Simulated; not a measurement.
# Fe3Ge: spectral function in the small cell's zone

How much of the parent's band structure survives the superstructure in Fe3Ge?

Main program and level: unnamed code; DFT, r2SCAN, plane-wave PAW, default files, scalar-relativistic.

## (1) Set-up

The structure is cubic, space group Pm-3m (No. 221). The conventional cell has a = 3.661 Å, b = 3.661 Å, c = 3.661 Å, α = 90.00°, β = 90.00°, γ = 90.00°. Ge has 12 Fe at 2.59 Å nearest. Nearest to Fe lie 4 Ge at 2.59 Å and 8 Fe at 2.59 Å. Farther neighbours are not listed.

## (2) Effective bands

The supercell folds the bands of 4 small cells together. Projecting each state on the small cell's wave vectors undoes that and gives the initial-state part of what angle-resolved photoemission maps, without matrix elements.

Contents of input.yaml:

```yaml
crystal:
  lattice:
    - [3.66050052, 0.0, 0.0]
    - [0.0, 3.66050052, 0.0]
    - [0.0, 0.0, 3.66050052]
  atoms:
    - { symbol: Ge, position: [0.0, 0.0, 0.0] }
    - { symbol: Fe, position: [0.5, 0.0, 0.5], spin: 3.0 }
    - { symbol: Fe, position: [0.5, 0.5, 0.0], spin: 3.0 }
    - { symbol: Fe, position: [0.0, 0.5, 0.5], spin: 3.0 }
magnetization:
  spin_polarized: true
kpoints:
  mp_grid: { grid: [10, 10, 10] }
  band_path:
    path:
      - [[0.0, 0.0, 0.0], [0.0, 0.5, 0.0], [0.5, 0.5, 0.0], [0.0, 0.0, 0.0], [0.5, 0.5, 0.5], [0.0, 0.5, 0.0]]
      - [[0.5, 0.5, 0.5], [0.5, 0.5, 0.0]]
    npoints: 8
scf:
  occupations: { method: fermi_dirac, width: 0.05 }
  n_extra_bands: 10
hamiltonian:
  xc: r2scan
  pseudopotentials: { kind: paw }
output:
  forces: true
  stress: true
  dos:
    projected: true
    de: 0.05
    e_range: [-30, 12]
    nscf_kmesh: { grid: [14, 14, 14] }
  fatbands: true
  eigenstates:
    kpoints:
      - [0.0, 0.0, 0.0]
      - [0.0, 0.08333333, 0.0]
      - [0.0, 0.16666667, 0.0]
      - [0.0, 0.25, 0.0]
      - [0.0, 0.33333333, 0.0]
      - [0.0, 0.41666667, 0.0]
      # [... 44 more points ...]
      - [0.16666667, 0.0, 0.0]
      - [0.08333333, 0.0, 0.0]
    e_range: [-9.0, 4.0]
    unfold: { supercell_matrix: [[-1, 1, 1], [1, -1, 1], [1, 1, -1]] }
```

Launch:

```
dft run input.yaml --threads 4 --pin off --max-ram 10240MiB --backend cpu --events-out ev --progress --plain --runs-dir out
```

Numbers of over 12 decimals in the logs are rounded to 6 here.

Output:

```text
Warning: the band count 41 (scf.n_extra_bands) hosts the net moment |M| = 9.0000 μB (N_el = 62) but caps the reachable moment at 2·n_bands − N_el = 20.0000 μB, below the 43 bands that the automatic rule leaves for it — a moment growing past the seed, or the majority channel's smearing tail, pins there with fewer empty majority states than that count leaves; raise or omit scf.n_extra_bands unless the cap is intended
scf.n_extra_bands = 10 over 31 filled bands (N_el = 62.0): the run solves 41 bands
Engine: dft, x86_64-unknown-linux-gnu
Pseudopotentials: kind: paw
Pseudopotential: Ge, paw, valence charge 14, recommended cutoff 500 eV (meta_gga), Ge.paw
Pseudopotential: Fe, paw, valence charge 16, recommended cutoff 500 eV (meta_gga), Fe.paw
Functional definition: r2SCAN
  parameter k0 = 0.174
  parameter k1 = 0.065
  parameter a1 = 4.9479
  exchange = r2scan_x(k0 = k0, k1 = k1, a1 = a1)
  correlation = r2scan_c
Crystal: 4 atoms, lattice volume = 49.048 Å³
Basis set: ecut = 500 eV, 1237 PW (Γ), exchange–correlation on 108×108×108 points (64 copies of the dense FFT grid, shifted against one another)
Bands: 41, of which v1, the nominal top of the filled ones, is band 31 counted from 1 (30 counted from 0)
Symmetry: 48 space group operations
Space group: Pm-3m (ITA 221), of the structure as read, at distance tolerance 3.7e-5 Å
Magnetic group: BNS 221.92 (UNI 1594), of the structure as read, at distance tolerance 3.7e-5 Å
k-points: 56 of 1000
Non-local potential: Ge, projectors of the file, l = 0: 2, l = 1: 2, l = 2: 3, l = 3: 1
Non-local potential: Fe, projectors of the file, l = 0: 3, l = 1: 2, l = 2: 3, l = 3: 1
PAW form: soft (Blöchl's): semilocal exchange-correlation on the pseudo side does not see the compensation charge
PAW frozen core: Ge, regenerated for the run's functional (the file was generated under x = pbe(κ = 0.804, μ = 0.219515), c = pbe(β = 0.066725))
PAW frozen core: Fe, regenerated for the run's functional (the file was generated under x = pbe(κ = 0.804, μ = 0.219515), c = pbe(β = 0.066725))
PAW one-centre angular grid: Ge, 590 points (default); XC on 160 Gauss nodes
PAW one-centre angular grid: Fe, 590 points (default); XC on 160 Gauss nodes
Initial density: superposition of atomic densities (chi_scale 0.1, normalization cell)
Starting moments: Σ|m| = 9 μB on 3 of 4 sites
Initial wavefunctions: pseudopotential atomic-orbital guess
Functional: x = r2scan, c = r2scan; τ floored in thin density (d = 2e-4 eV/Å³)
iter 1 solved again at ethr=2.54e-3 eV; its pass at ethr=3.10e-3 eV (dr2=1.57e0 eV) is discarded
SCF iter   1: F=—  HF=-17759.076487 eV  |F-HF|=—  |Δ(HF+E_count)|=         —  Δρ=6.32e-2 (↑2.29e-2 ↓6.32e-2)  dr2=2.00e0  dr2_τ=1.81e-2  dr2_m=2.94e-1  M=8.160 μB ∫|m|=8.650 μB  β_m=1.00  ethr=2.54e-3  ⟨swp⟩=2.3  Hψ=22625  notcnv=0
Mixer restart at iter 1: flushing history
preconditioner: auto → Kerker (q_TF=auto, 2.837 Å⁻¹)  [metal: Δε(μ)=0.036 eV  Ē_g=13.498 eV  σ=0.050 eV  W_gap=0.18  n_scr=18 (ndim 8)  ℏωp=32.7 eV  f_vac=0.000  D(μ)=1.63/eV (n_scr^D=18)]
spin=Collinear: Kerker preconditioning applied to the charge; magnetization (m = ρ↑ − ρ↓) channel mixes plain (no charge-response kernel on spin).
SCF iter   2: F=—  HF=-17759.095723 eV  |F-HF|=—  |Δ(HF+E_count)|=   1.92e-2  Δρ=2.23e-2 (↑1.40e-2 ↓2.23e-2)  dr2=3.40e-1  dr2_τ=6.39e-3  dr2_m=3.62e-2  M=8.031 μB ∫|m|=8.828 μB  β_m=1.00  ethr=2.54e-3  ⟨swp⟩=3.1  Hψ=8060  notcnv=0  defer=155  κ⁻¹=1.0e0(r=1)
SCF iter   3: F=—  HF=-17759.875072 eV  |F-HF|=—  |Δ(HF+E_count)|=   7.79e-1  Δρ=1.30e-2 (↑1.18e-2 ↓1.30e-2)  dr2=2.60e-1  dr2_τ=1.24e-3  dr2_m=2.85e-4  M=7.971 μB ∫|m|=8.850 μB  β_m=1.00  ethr=5.49e-4  ⟨swp⟩=2.2  Hψ=6346  notcnv=0  defer=248  κ⁻¹=2.3e-2(r=2)
SCF iter   4: F=—  HF=-17760.445844 eV  |F-HF|=—  |Δ(HF+E_count)|=         —  Δρ=1.16e-2 (↑8.71e-3 ↓1.16e-2)  dr2=2.64e-1  dr2_τ=6.69e-4  dr2_m=3.41e-3  M=7.856 μB ∫|m|=8.751 μB  β_m=1.00  ethr=4.19e-4  ⟨swp⟩=2.8  Hψ=6426  notcnv=0  defer=248
Mixer restart at iter 4: flushing history
SCF iter   5: F=—  HF=-17760.667344 eV  |F-HF|=—  |Δ(HF+E_count)|=   2.22e-1  Δρ=8.58e-3 (↑7.46e-3 ↓8.58e-3)  dr2=1.89e-1  dr2_τ=4.85e-4  dr2_m=5.57e-4  M=7.831 μB ∫|m|=8.725 μB  β_m=1.00  ethr=4.19e-4  ⟨swp⟩=2.1  Hψ=5466  notcnv=0  defer=247  κ⁻¹=1.0e0(r=1)
SCF iter   6: F=—  HF=-17760.837169 eV  |F-HF|=—  |Δ(HF+E_count)|=   1.70e-1  Δρ=3.08e-3 (↑2.63e-3 ↓3.08e-3)  dr2=1.22e-2  dr2_τ=2.11e-4  dr2_m=4.94e-4  M=7.763 μB ∫|m|=8.644 μB  β_m=1.00  ethr=3.05e-4  ⟨swp⟩=3.5  Hψ=9973  notcnv=0  defer=247  κ⁻¹=5.6e-3(r=2)
SCF iter   7: F=—  HF=-17760.828807 eV  |F-HF|=—  |Δ(HF+E_count)|=   8.36e-3  Δρ=2.61e-3 (↑2.08e-3 ↓2.61e-3)  dr2=3.18e-3  dr2_τ=1.12e-4  dr2_m=1.14e-4  M=7.777 μB ∫|m|=8.652 μB  β_m=1.00  ethr=1.97e-5  ⟨swp⟩=2.1  Hψ=7581  notcnv=0  defer=245  κ⁻¹=2.9e-3(r=3)
SCF iter   8: F=—  HF=-17760.889544 eV  |F-HF|=—  |Δ(HF+E_count)|=   6.07e-2  Δρ=1.15e-3 (↑1.13e-3 ↓1.15e-3)  dr2=1.52e-3  dr2_τ=1.30e-5  dr2_m=3.06e-6  M=7.807 μB ∫|m|=8.684 μB  β_m=1.00  ethr=5.13e-6  ⟨swp⟩=2.4  Hψ=9120  notcnv=0  defer=245  κ⁻¹=7.1e-4(r=4)
SCF iter   9: F=—  HF=-17760.889706 eV  |F-HF|=—  |Δ(HF+E_count)|=   1.62e-4  Δρ=1.14e-3 (↑1.11e-3 ↓1.14e-3)  dr2=1.50e-3  dr2_τ=1.29e-5  dr2_m=2.99e-6  M=7.807 μB ∫|m|=8.684 μB  β_m=1.00  ethr=2.46e-6  ⟨swp⟩=1.0  Hψ=4592  notcnv=0  defer=245  κ⁻¹=3.9e-7(r=5)
SCF iter  10: F=—  HF=-17760.893571 eV  |F-HF|=—  |Δ(HF+E_count)|=   3.87e-3  Δρ=2.77e-4 (↑2.74e-4 ↓2.77e-4)  dr2=9.91e-5  dr2_τ=7.35e-6  dr2_m=7.89e-6  M=7.822 μB ∫|m|=8.703 μB  β_m=1.00  ethr=2.42e-6  ⟨swp⟩=2.0  Hψ=8924  notcnv=0  defer=245  κ⁻¹=4.9e-8(r=6)
SCF iter  11: F=—  HF=-17760.893588 eV  |F-HF|=—  |Δ(HF+E_count)|=   1.74e-5  Δρ=1.38e-4 (↑1.38e-4 ↓1.37e-4)  dr2=2.90e-5  dr2_τ=2.65e-7  dr2_m=2.05e-7  M=7.821 μB ∫|m|=8.701 μB  β_m=1.00  ethr=1.60e-7  ⟨swp⟩=2.0  Hψ=8091  notcnv=0  defer=245  κ⁻¹=4.8e-8(r=7)
SCF iter  12: F=—  HF=-17760.893623 eV  |F-HF|=—  |Δ(HF+E_count)|=   3.48e-5  Δρ=1.30e-4 (↑1.30e-4 ↓1.12e-4)  dr2=2.00e-5  dr2_τ=1.93e-7  dr2_m=2.70e-7  M=7.821 μB ∫|m|=8.702 μB  β_m=1.00  ethr=4.68e-8  ⟨swp⟩=1.9  Hψ=5566  notcnv=0  defer=245  κ⁻¹=4.8e-8(r=8)
SCF iter  13: F=—  HF=-17760.893644 eV  |F-HF|=—  |Δ(HF+E_count)|=   2.07e-5  Δρ=4.35e-5 (↑3.21e-5 ↓4.35e-5)  dr2=9.15e-7  dr2_τ=3.64e-8  dr2_m=2.08e-7  M=7.821 μB ∫|m|=8.702 μB  β_m=1.00  ethr=3.23e-8  ⟨swp⟩=2.0  Hψ=8092  notcnv=0  defer=245  κ⁻¹=4.8e-8(r=8)
SCF iter  14: F=—  HF=-17760.893644 eV  |F-HF|=—  |Δ(HF+E_count)|=   1.35e-7  Δρ=1.88e-5 (↑1.88e-5 ↓1.86e-5)  dr2=1.47e-7  dr2_τ=6.67e-9  dr2_m=6.22e-9  M=7.821 μB ∫|m|=8.702 μB  β_m=1.00  ethr=1.48e-9  ⟨swp⟩=2.0  Hψ=7410  notcnv=0  defer=245  κ⁻¹=1.8e-6(r=8)
SCF iter  15: F=—  HF=-17760.893645 eV  |F-HF|=—  |Δ(HF+E_count)|=   1.44e-6  Δρ=1.38e-5 (↑1.38e-5 ↓1.12e-5)  dr2=6.34e-8  dr2_τ=1.95e-9  dr2_m=8.93e-9  M=7.821 μB ∫|m|=8.702 μB  β_m=1.00  ethr=2.38e-10  ⟨swp⟩=2.0  Hψ=8100  notcnv=0  defer=245  κ⁻¹=2.7e-6(r=8)
SCF iter  16: F=—  HF=-17760.893647 eV  |F-HF|=—  |Δ(HF+E_count)|=   2.05e-6  Δρ=4.15e-6 (↑4.11e-6 ↓4.15e-6)  dr2=1.65e-8  dr2_τ=2.19e-10  dr2_m=3.31e-10  M=7.821 μB ∫|m|=8.702 μB  β_m=1.00  ethr=1.02e-10  ⟨swp⟩=2.2  Hψ=8158  notcnv=0  defer=245  κ⁻¹=3.4e-6(r=8)
SCF iter  17: F=—  HF=-17760.893647 eV  |F-HF|=—  |Δ(HF+E_count)|=   2.13e-7  Δρ=2.56e-6 (↑2.04e-6 ↓2.56e-6)  dr2=2.40e-9  dr2_τ=7.56e-11  dr2_m=5.15e-10  M=7.821 μB ∫|m|=8.702 μB  β_m=1.00  ethr=2.66e-11  ⟨swp⟩=2.0  Hψ=7847  notcnv=0  defer=245  κ⁻¹=5.5e-7(r=8)
SCF iter  18: F=-17760.893647 eV  HF=-17760.893647 eV  |F-HF|=1.05e-8  |Δ(HF+E_count)|=   6.84e-8  Δρ=4.04e-6 (↑2.10e-6 ↓4.04e-6)  dr2=1.55e-8  dr2_τ=5.94e-11  dr2_m=7.03e-10  M=7.821 μB ∫|m|=8.702 μB  ethr=3.87e-12  ⟨swp⟩=5.8  Hψ=16204  notcnv=0
SCF 1 converged in 18 iterations: F = -17760.893647 eV  dr2 = 1.55e-8
  greatest PAW one-centre occupation: 1.005 electrons in one spin orbital (limit 2), on the Fe atom at site 3 (counted from 0), in its partial waves of l = 1
this state was not tested for a lower state beside it, because the mixer in use, unlike msr1, does not test its closes by its own steps (another_mixer; see scf.mixing.algorithm and scf.lower_state_search)
NSCF: frozen V_eff on 50 k-points
NSCF: frozen V_eff on 120 k-points
[...]
SCF converged after 18 iterations
Magnetization: 7.8212 μB (34.9106 up, 27.0894 down)
Absolute magnetization: 8.7033 μB (∫|ρ↑−ρ↓|, with the PAW one-centre terms)
Spin contamination: 0.2828 ħ² per cell (⟨S²⟩ above its minimum at these occupations)
Per-site moments (μB) at R_I (Å): [(-0.131827, 1.067700), (2.738844, 1.067700), (2.738844, 1.067700), (2.738844, 1.067700)]
Free energy (F): -17760.893647 eV
Harris-Foulkes:  -17760.893647 eV  (|F-HF|=1.05e-8)
Internal energy: -17760.881422 eV  (E = F + TS)
E sigma→0 (E₀):  -17760.887535 eV
Entropy (-TS):   -0.012225 eV (-3.056 meV/atom)
Fermi energy:    17.777944 eV
--- Per-component energies (eV) ---
  E_band       = -790.702452
  E_kinetic    = 1160.545300
  E_local      = -8283.430723  (includes V_loc(G=0)·N_el)
  E_nonlocal   = 1093.955131
  E_hartree    = 3533.415071
  E_xc         = -408.966966
  E_vxc        = -572.579387  (∫ρ·V_xc dr)
  E_paw        = -6174.895445  (= ΣΔE_a)
  E_vpaw       = -1296.153136  (= ΣTr[D̂ρ^β])
  E_aug_tail   = 0.000759  (compensation charges beyond the density's cutoff)
  E_vtau       = 40.141156  (kinetic-family band-sum trace: ∫τ·v_τ [+ j·A + Jᵃ·Aᵃ] dr)
  E_ewald      = -8679.550360
  E_core_change = -1.954191  (= ΣΔE_core)
  E_smearing   = -0.012225  (= −TS)
  E_closure    = 0.000000  (closes the sum)
  Σ components = -17760.893647   (vs F -17760.893647, Δ=0.00e0)
--- Forces (eV/Å), atoms counted from 1 ---
  atom   1  Ge    -0.00000000     0.00000000     0.00000000
  atom   2  Fe     0.00000000    -0.00000000     0.00000000
  atom   3  Fe     0.00000000    -0.00000000     0.00000000
  atom   4  Fe     0.00000000     0.00000000     0.00000000
  max |Σ_I F_I| component: 8.43e-29 eV/Å
--- Stress (GPa, compression-positive) ---
        0.674047      -0.000000       0.000000
        0.000000       0.674047       0.000000
       -0.000000       0.000000       0.674047
  P = ⅓ Tr σ = 0.6740 GPa (6.740 kbar)
--- Band table (eV; the first three rows and the last of 112) ---
  k-point 0 ↑: bands = [... 27 lower, 15.4653, 15.4653, 16.0921, 16.5032, 16.5032, 16.5032, 16.6585, 16.6585, ... 6 higher]
  k-point 1 ↑: bands = [... 27 lower, 15.3690, 15.4646, 16.0435, 16.0542, 16.1817, 16.1817, 16.6586, 17.1993, ... 6 higher]
  k-point 2 ↑: bands = [... 27 lower, 14.9915, 15.4578, 15.4847, 15.8718, 15.8718, 15.9046, 16.6589, 18.0395, ... 6 higher]
  k-point 55 ↓: bands = [... 27 lower, 17.2797, 19.2122, 19.2122, 19.2122, 19.3852, 19.3852, 19.8291, 19.8291, ... 6 higher]
```

It took 18 s on 4 threads of Intel Xeon Platinum 8488C (Sapphire Rapids), shared host; peak memory 0.68 GiB.

Numbers from this step:

```
free energy                                    : -17760.8936 eV
energy at zero smearing                        : -17760.8875 eV
smearing term TS                               : 0.01223 eV
Fermi energy                                   : 17.78 eV
magnetization                                  : 7.821 μB
absolute magnetization                         : 8.703 μB
site moments                                   : -0.1318, 2.739, 2.739, 2.739 μB
symmetry operations                            : 48
pressure                                       : 0.6740 GPa
zero of energy                                 : Fermi level
share of occupied states in no projected shell : 0.0158 of the occupied states in the window
DOS at the Fermi level                         : 1.220 states/eV/cell
```

A(k,E), total, spin up over k along the path and E. Zero: Fermi level.

Ten even steps from '0' (0.01 eV⁻¹) to '9' (2.28 eV⁻¹), each cell a mean:
```
000000000210000000000000003000
000000000200000000000000012100
000000001200000000000000020200
000000001020000000000000210100
000000001000000000000001200020
000000020011000000000002100020
000000120002100000000112000011
000000531000000000001222012226
100014753210000111111243221126
433368334333322333222111111232
655663223454677766898532333322
998642222246666798656654334322
135420011123334412444454443210
012331112334443101222344322211
221134554331111122111124434565
100002334421100111111231144323
000001111100000000000101110111
000012110111110000001000000001
000020000001100000000000000000
000110000000000000000000000000
000100000000000000000000000000
000000000000000000000000000000
```
Columns: k along the path (Å⁻¹) from 0 to 7.70 (not evenly spaced); rows upwards: E (eV) from -8.72 to 2.99.

A(k,E), total, spin dn over k along the path and E. Zero: Fermi level.

Ten even steps from '_' (0.00 eV⁻¹) to '@' (1.87 eV⁻¹), each cell a mean:
```
----::::..::::::--__..::......------::..__..::::--____::--::
++**--::::==%%%%::..__....::--++++++==::..--==++::::--==%%@@
::::--..::--::--++++----==++++--::::++%%@@@@##**==--..------
%%**==--****--::--==********++##%%%%####**====--::------::::
----++##++..........::--==::::::--::::......____::::::::....
____..--::________........--..______________....::....______
__..::::==::________..::::..::________..::====--......______
__::--::..--::....__..----::::::__..::::::::::..----==--::..
..--::::....++==----====--====::..::--==--......::----::==**
::::----======--==++::..::::::::::::::::::____..::....::::==
--::____..::==++====::..______..::::..__::::__----::----##++
..__________--==++++++::..______....______--::::..==####----
____________....____..::__________________..==..::--....::__
____________::..__________________________..==--::..______..
__________::______________________________::::....__________
__________..____________________________..::__..____________
________....____________________________::__________________
____________________..::::..________________________________
________::__________________________________________________
______....__________________________________________________
______::____________________________________________________
____________________________________________________________
```
Columns: k along the path (Å⁻¹) from 0 to 7.70 (not evenly spaced); rows upwards: E (eV) from -8.72 to 2.99.

The electronic bands at the labelled points (eV, zero at the Fermi level; # counts the bands kept):

```
    point  up #17  up #18  up #19  up #20  down #9  down #10  down #11  down #12
        Γ   -1.14   -1.14   -1.14    2.95    -1.52     -1.52      1.01      1.01
  halfway   -1.14    0.72    0.72    3.92    -1.28     -0.62      0.76      1.18
        X   -1.14    2.82    2.82    3.97    -0.98     -0.11      0.47      0.68
  halfway   -1.65    0.30    1.57    3.58    -0.88     -0.37      0.27      0.51
        M   -2.17   -0.49   -0.49    4.80    -0.74     -0.74      0.42      0.94
  halfway   -1.51   -0.45    1.88    4.01    -0.89     -0.52      0.52      1.13
        Γ   -1.14   -1.14   -1.14    2.95    -1.52     -1.52      1.01      1.01
  halfway   -1.39   -0.25   -0.25    3.71    -0.86     -0.86      0.62      1.15
        R   -1.47   -1.47   -0.73   -0.70    -0.52     -0.52     -0.52      1.41
  halfway   -1.54    0.01    0.94    0.94    -0.86     -0.79      0.26      0.90
        X   -1.14    2.82    2.82    3.97    -0.98     -0.11      0.47      0.68
jump to R   -1.47   -1.47   -0.73   -0.70    -0.52     -0.52     -0.52      1.41
  halfway   -1.62   -0.94   -0.94    1.05    -0.61     -0.61     -0.20      1.36
        M   -2.17   -0.49   -0.49    4.80    -0.74     -0.74      0.42      0.94
```

Of the projections kept (Ge s, Ge p, Fe s, Fe d, not projected), the largest for each band there; the rest of the weight can lie on other orbitals:

```
point     up #17     up #18     up #19              up #20    down #9   down #10   down #11   down #12
    Γ  Fe d 1.00  Fe d 1.00  Fe d 1.00           Ge s 0.62  Ge p 0.91  Ge p 0.91  Fe d 0.99  Fe d 0.99
    X  Fe d 1.00  Ge p 0.80  Ge p 0.80           Fe s 0.61  Fe d 0.89  Fe d 0.94  Fe d 0.97  Fe d 0.95
    M  Fe d 1.00  Fe d 0.71  Fe d 0.71           Ge p 0.85  Fe d 0.93  Fe d 0.93  Fe d 0.99  Fe d 1.00
    Γ  Fe d 1.00  Fe d 1.00  Fe d 1.00           Ge s 0.62  Ge p 0.91  Ge p 0.91  Fe d 0.99  Fe d 0.99
    R  Fe d 1.00  Fe d 1.00  Fe d 0.54  not projected 1.00  Fe d 1.00  Fe d 1.00  Fe d 1.00  Fe d 0.96
    X  Fe d 1.00  Ge p 0.80  Ge p 0.80           Fe s 0.61  Fe d 0.89  Fe d 0.94  Fe d 0.97  Fe d 0.95
```

(Continued in part 2 of 2.)

[Logs are printed without paths, hosts, clocks, repeated set-up lines and the standing remarks that a program may print on its own settings, such as how far it seeks lower states.]

[Hosts, paths, dates, database ids (printed as entryN), source tags and the programs' standing remarks are cut or masked in the printed files.]

[Maps of the electrostatic potential energy from the program leave out the sawtooth potential of an applied field or a dipole correction, so their vacuum need not be flat; work functions include it.]
